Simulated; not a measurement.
## NaB, mode at Γ of 93.2i cm⁻¹, pattern of space group no. 2: energy from the parent against largest atomic shift, fitted and tested on a withheld row

System: NaB, mode at Γ of 93.2i cm⁻¹, pattern of space group no. 2, 4 Na and 4 B in the cell. Cell as run: a = 6.468, b = 6.468, c = 3.276 Å, angles 104.4, 104.4, 76.4°, 8 atoms. From the study “NaB in C2/c, a phase reached by a soft mode: a soft mode frozen in”.

Method: DFT PBEsol, scalar-relativistic, plane waves, PAW; PAW set soft_1. Settings shared by all rows: cutoff 420 eV, 6×6×12 k-mesh, Methfessel-Paxton occupations, smearing width 0.2 eV. Each path keeps the symmetry of its pattern, so a lower phase may lie along a pattern not tried.

Results; the value marked ? is withheld:

```
largest atomic shift (Å)  energy from the parent (meV/atom)
                       0                               0.00
                    0.04                              -0.34
                    0.08                              -1.35
                    0.14                              -3.88
                    0.22                                  ?
                    0.32                             -12.83
                    0.45                              -8.93
                     0.6                              26.40
```

Q: Choose a law, fit it, and give the withheld energy from the parent (largest atomic shift = 0.22 Å).

**Law.** Measured from the parent, where it is zero, the energy is expanded in even powers of the amplitude, as for a mode whose two signs are alike. In symbols, E = c2 u² + c4 u⁴ + c6 u⁶, with energy from the parent in meV/atom.

**Fit.** Least squares on 6 rows gives c2 = -214.084, c4 = 892.521 and c6 = -261.513.

```
largest atomic shift (Å)  computed      fit  computed − fit
                    0.04     -0.34   -0.340           0.000
                    0.08     -1.35   -1.334          -0.016
                    0.14     -3.88   -3.855          -0.025
                    0.32    -12.83  -12.844           0.014
                    0.45     -8.93   -8.925          -0.005
                     0.6     26.40   26.399           0.001
```

The quadratic term is negative, so the parent is unstable along this mode; the fit's minimum lies at u = 0.356 Å, 13.3 meV/atom down.

**Prediction.** At largest atomic shift = 0.22 Å the law predicts -8.301 meV/atom. The computed value is -8.33 meV/atom, 0.029 below the prediction (0.4 % of it). The row lies between fitted rows, so this is an interpolation. The miss is 2.2 times the rms residual of the fit, 0.014.

Measured cost of this study's runs, whether or not they are used above (PBEsol, NaB, cutoff 420 eV), all on 4 threads of Arm Neoverse V2, shared host:

| run | atoms | k-mesh | q-mesh | runs | wall time |
| --- | --- | --- | --- | --- | --- |
| SCF | 2 | 6×6×6 to 16×16×16 | – | 3 | 0.75 to 0.8 s each |
| cell relaxation | 2 | 14×14×14 to 16×16×16 | – | 2 | 2.5 s each |
| DFPT phonons | 2 | 16×16×16 | various | 4 | 7.3 s to 3.8 min each |
| SCF | 4 | 12×12×8 | – | 8 | 1.9 to 2.6 s each |
| cell relaxation | 4 | 12×12×8 to 16×16×6 | – | 2 | 12 to 42 s each |
| DFPT phonons | 4 | 16×16×6 | – | 1 | 26 s |
| SCF | 8 | 6×6×12 to 12×12×12 | – | 40 | 2.8 to 31 s each |
| cell relaxation | 8 | 6×6×12 to 12×12×12 | – | 8 | 10 s to 4.8 min each |
| DFPT phonons | 8 | 6×6×12 to 12×12×12 | – | 4 | 2.4 to 5.8 min each |

[Logs are printed without paths, hosts, clocks, repeated set-up lines and the standing remarks that a program may print on its own settings, such as how far it seeks lower states.]

[Hosts, paths, dates, database ids (printed as entryN), source tags and the programs' standing remarks are cut or masked in the printed files.]
